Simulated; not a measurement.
# ZrO2 (Pca2_1): the host for defect calculations, part 2 of 4

Before any defect goes in: ZrO2 (Pca2_1) at rest, and how it screens a charge.

Plane-wave PAW DFT, PBEsol; relaxation of the host's cell and atoms; PAW set soft_1 (the session's first sound run).

So far: The starting structure; Host cell relaxation. The relaxed cell has a, b, c = 5.257, 5.050, 5.071 Å (conventional setting).

### 3. Dielectric tensors of the host

The response to a uniform electric field gives the electronic dielectric tensor.

This step: plane-wave PAW DFPT, PBEsol; dielectric tensors, Born charges and zone-centre modes of the host; PAW set soft_1.

eps/input.yaml

```yaml
crystal:
  lattice:
    - [5.2568723191, 0.0, 0.0]
    - [0.0, 5.0500747996, 0.0]
    - [0.0, 0.0, 5.0705547137]
  atoms:
    - { symbol: Zr, position: [0.0312751481, 0.7328269702, 0.7473252152] }
    - { symbol: Zr, position: [0.5312751481, 0.2671730298, 0.7473252152] }
    - { symbol: Zr, position: [0.9687248519, 0.2671730298, 0.2473252152] }
    - { symbol: Zr, position: [0.4687248519, 0.7328269702, 0.2473252152] }
    - { symbol: O, position: [0.2318567509, 0.4618834947, 0.5000771897] }
    - { symbol: O, position: [0.3671398817, 0.9300448504, 0.608598585] }
    - { symbol: O, position: [0.8671398817, 0.0699551496, 0.608598585] }
    - { symbol: O, position: [0.7318567509, 0.5381165053, 0.5000771897] }
    - { symbol: O, position: [0.1328601183, 0.9300448504, 0.108598585] }
    - { symbol: O, position: [0.7681432491, 0.5381165053, 7.71897e-05] }
    - { symbol: O, position: [0.6328601183, 0.0699551496, 0.108598585] }
    - { symbol: O, position: [0.2681432491, 0.4618834947, 7.71897e-05] }
basis:
  ecutwfc: 420
hamiltonian:
  xc: pbesol
  pseudopotentials: { kind: paw, paw: { folder: soft_1 }, xc_functional: pbe }
kpoints:
  mp_grid: { grid: [5, 5, 5] }
scf:
  occupations: { method: fixed }
  max_iter: 100
phonons:
  method: dfpt
  dielectric: true
  rigid_motions: translations
```

Launch:

```sh
$ dft run input.yaml --threads 8 --pin off --max-ram 22609MiB --backend cpu --events-out ev --progress --plain --runs-dir out
```

Numbers of over 12 decimals in the logs are rounded to 6 here.

What it wrote:

```text
[...]
Crystal: 12 atoms, lattice volume = 134.611 Å³
Basis set: ecut = 420 eV, 2621 PW (Γ), exchange–correlation on 72×72×72 points (8 copies of the dense FFT grid, shifted against one another)
Bands: 60, of which v1, the nominal top of the filled ones, is band 48 counted from 1 (47 counted from 0)
Symmetry: 4 space group operations
k-points: 63 of 125 (irreducible under 1 space group operation, time reversal used)
[...]
SCF iter   1: F=—  HF=-21023.246885 eV  |F-HF|=—  |Δ(HF+E_count)|=         —  Δρ=5.27e-2  dr2=3.10e0  ethr=3.10e-3  ⟨swp⟩=3.3  Hψ=12530  notcnv=0  defer=505
[...]
SCF iter  11: F=-21023.006553 eV  HF=-21023.006553 eV  |F-HF|=3.64e-12  |Δ(HF+E_count)|=  1.06e-10  Δρ=8.52e-8  dr2=7.97e-12  ethr=1.00e-12  ⟨swp⟩=15.3  Hψ=21952  notcnv=0
SCF 1 converged in 11 iterations: F = -21023.006553 eV  dr2 = 7.97e-12
[...]
NSCF: frozen V_eff on 7 k-points
DFPT response loops at Γ: preconditioner auto → Resta (q_TF=auto, 2.579 Å⁻¹)  ε∞=3.9 (no band partly filled); β = 1.00, the filter's whole step (`scf.mixing.beta` (0.50) is not read by the response loops at its default; [...]
── the response to a field inside a basis, on 6×6×6 k-points: an SCF that follows is theirs, and a resumed run solves both again ──
Bands: 49, of which v1, the nominal top of the filled ones, is band 48 counted from 1 (47 counted from 0)
k-points: 27 of 216 (time reversal used)
[...]
Eigensolver: Dense (27 Hₖ)
SCF iter   1: F=—  HF=-21022.803572 eV  |F-HF|=—  |Δ(HF+E_count)|=         —  Δρ=6.23e-4  dr2=1.49e-4  ethr=1.00e-1
[...]
SCF iter   5: F=-21022.803678 eV  HF=-21022.803678 eV  |F-HF|=8.57e-9  |Δ(HF+E_count)|=   3.14e-7  Δρ=3.36e-6  dr2=1.58e-8  ethr=4.47e-10
SCF 1 converged in 5 iterations: F = -21022.803678 eV  dr2 = 1.58e-8
[...]
SCF converged after 11 iterations
Free energy (F): -21023.006553 eV
[...]
Internal energy: -21023.006553 eV  (E = F + TS)
E sigma→0 (E₀):  -21023.006553 eV
Fermi energy:    11.142304 eV
[...]
--- Band table (eV; the first three rows and the last of 63) ---
[...]
[... further k-points left out ...]
--- Phonons (Γ-DFPT): 9 representative perturbations + reference, on 63 of 125 k-points (Σ response iterations 36) ---
  k mesh reduced under 1 symmetry operation, with k and −k counted as one. Each operation leaves every solved perturbation unchanged. A smaller set is not considered because the run solves the response to a homogeneous field
  ASR residual: 4.351e-5 → 0.000e0 eV/Å²; symmetrization residual: 1.771e-6 eV/Å²
  ASR residual per site (eV/Å²): 4.35e-5 4.35e-5 4.35e-5 4.35e-5 4.12e-5 3.25e-5 3.25e-5 4.12e-5 3.25e-5 4.12e-5 3.25e-5 4.12e-5
  Γ frequencies (cm⁻¹): 0.00 0.00 0.00 123.45 165.69 165.95 182.97 183.24 184.13 191.82 229.06 251.77 291.37 292.53 299.45 303.59 320.52 329.68 337.49 351.11 370.99 386.53 387.07 388.02 441.96 455.91 459.92 497.10 529.20 553.03 559.03 603.37 623.22 654.21 [...]
  ε∞ (high-frequency dielectric tensor):
        5.412936     0.000000    -0.000000
        0.000000     5.728208     0.000000
       -0.000000     0.000000     5.425442
  ε⁰ (static dielectric tensor: ions relaxed, cell fixed):
       22.667511     0.000000    -0.000000
        0.000000    29.017614     0.000000
       -0.000000     0.000000    27.406003
  ε⁰ − ε∞ (ionic part):
       17.254575     0.000000    -0.000000
        0.000000    23.289406     0.000000
       -0.000000     0.000000    21.980561
  softest optical mode at Γ: 123.45 cm⁻¹; the repairs (sum rule, projections) moved no ω² at Γ by more than (1.51 cm⁻¹)²
  Born effective charges Z* (e; rows j = field, columns β = displacement):
    site 0:
         5.31241   -0.03272    0.02570
         0.38281    5.71834   -0.17508
        -0.06341   -0.27742    5.17912
    site 1:
         5.31241    0.03272    0.02570
        -0.38281    5.71834    0.17508
        -0.06341    0.27742    5.17912
    site 2:
         5.31241   -0.03272   -0.02570
         0.38281    5.71834    0.17508
         0.06341    0.27742    5.17912
    site 3:
         5.31241    0.03272   -0.02570
        -0.38281    5.71834   -0.17508
         0.06341   -0.27742    5.17912
    site 4:
        -2.73955   -0.12866   -0.25644
        -0.09167   -2.63555   -0.27993
        -0.30127   -0.19622   -2.59475
    site 5:
        -2.57285   -1.07199    0.32347
        -0.83272   -3.08280   -0.77044
         0.33298   -0.75914   -2.58437
    site 6:
        -2.57285    1.07199    0.32347
         0.83272   -3.08280    0.77044
         0.33298    0.75914   -2.58437
    site 7:
        -2.73955    0.12866   -0.25644
         0.09167   -2.63555    0.27993
        -0.30127    0.19622   -2.59475
    site 8:
        -2.57285    1.07199   -0.32347
         0.83272   -3.08280   -0.77044
        -0.33298   -0.75914   -2.58437
    site 9:
        -2.73955   -0.12866    0.25644
        -0.09167   -2.63555    0.27993
         0.30127    0.19622   -2.59475
    site 10:
        -2.57285   -1.07199   -0.32347
[...]
site 11:
[...]
Z* charge neutrality: 1.182e-2 e pre-enforcement
  solved inside a basis spanned on kpoints, on 6×6×6 k-points, its susceptibility summed on 8×8×8: ε∞ is read to err by 2.2e-2, Z* by 2.0e-2 e (field_mesh: kpoints solves on kpoints); Z* is corrected for what the basis lacks
  optical modes at Γ without the LO–TO term, one row a degenerate level:
      ω (cm⁻¹)  modes    IR ((D/Å)²/amu)
[...]
optical modes at Γ + LO–TO along q̂ = [1.0000, 0.0000, 0.0000]:
      ω (cm⁻¹)  modes    IR ((D/Å)²/amu)
[...]
optical modes at Γ + LO–TO along q̂ = [0.0000, 1.0000, 0.0000]:
      ω (cm⁻¹)  modes    IR ((D/Å)²/amu)
[...]
optical modes at Γ + LO–TO along q̂ = [0.0000, 0.0000, 1.0000]:
      ω (cm⁻¹)  modes    IR ((D/Å)²/amu)
[...]
455.91      1             3.8504
        459.92      1             0.0000
        497.10      1            12.3872
        529.20      1             0.0846
        553.03      1             0.0000
        553.85      1             1.9273
        603.37      1             3.8705
        623.22      1             0.0000
        654.21      1             0.0000
        667.12      1             0.7814
        679.96      1           104.1415
        710.79      1             9.8159
```

Run time: 2.5 min. Hardware: 8 threads of Arm Neoverse V2, shared host; peak memory 2.5 GiB; 18 min of CPU time.

The column dr2 measures how far the density is from self-consistency, as an energy; F and HF (Harris–Foulkes) agree once it is small.

Electronic dielectric tensor:

```
5.41 0.00 0.00
0.00 5.73 0.00
0.00 0.00 5.43
```

Static dielectric tensor:

```
22.67  0.00  0.00
 0.00 29.02  0.00
 0.00  0.00 27.41
```

The principal values of the electronic dielectric tensor are 5.41, 5.43 and 5.73. The principal values of the static dielectric tensor are 22.67, 27.41 and 29.02.

(Part 2 of 4 ends here.)

[Logs are printed without paths, hosts, clocks, repeated set-up lines and the standing remarks that a program may print on its own settings, such as how far it seeks lower states.]

[Hosts, paths, dates, database ids (printed as entryN), source tags and the programs' standing remarks are cut or masked in the printed files.]

[Runs of the host that timed out are not shown.]

[For some hosts the program warned that the k-mesh of the response run may be too coarse for force constants and the static dielectric constant; such warnings are not always shown.]
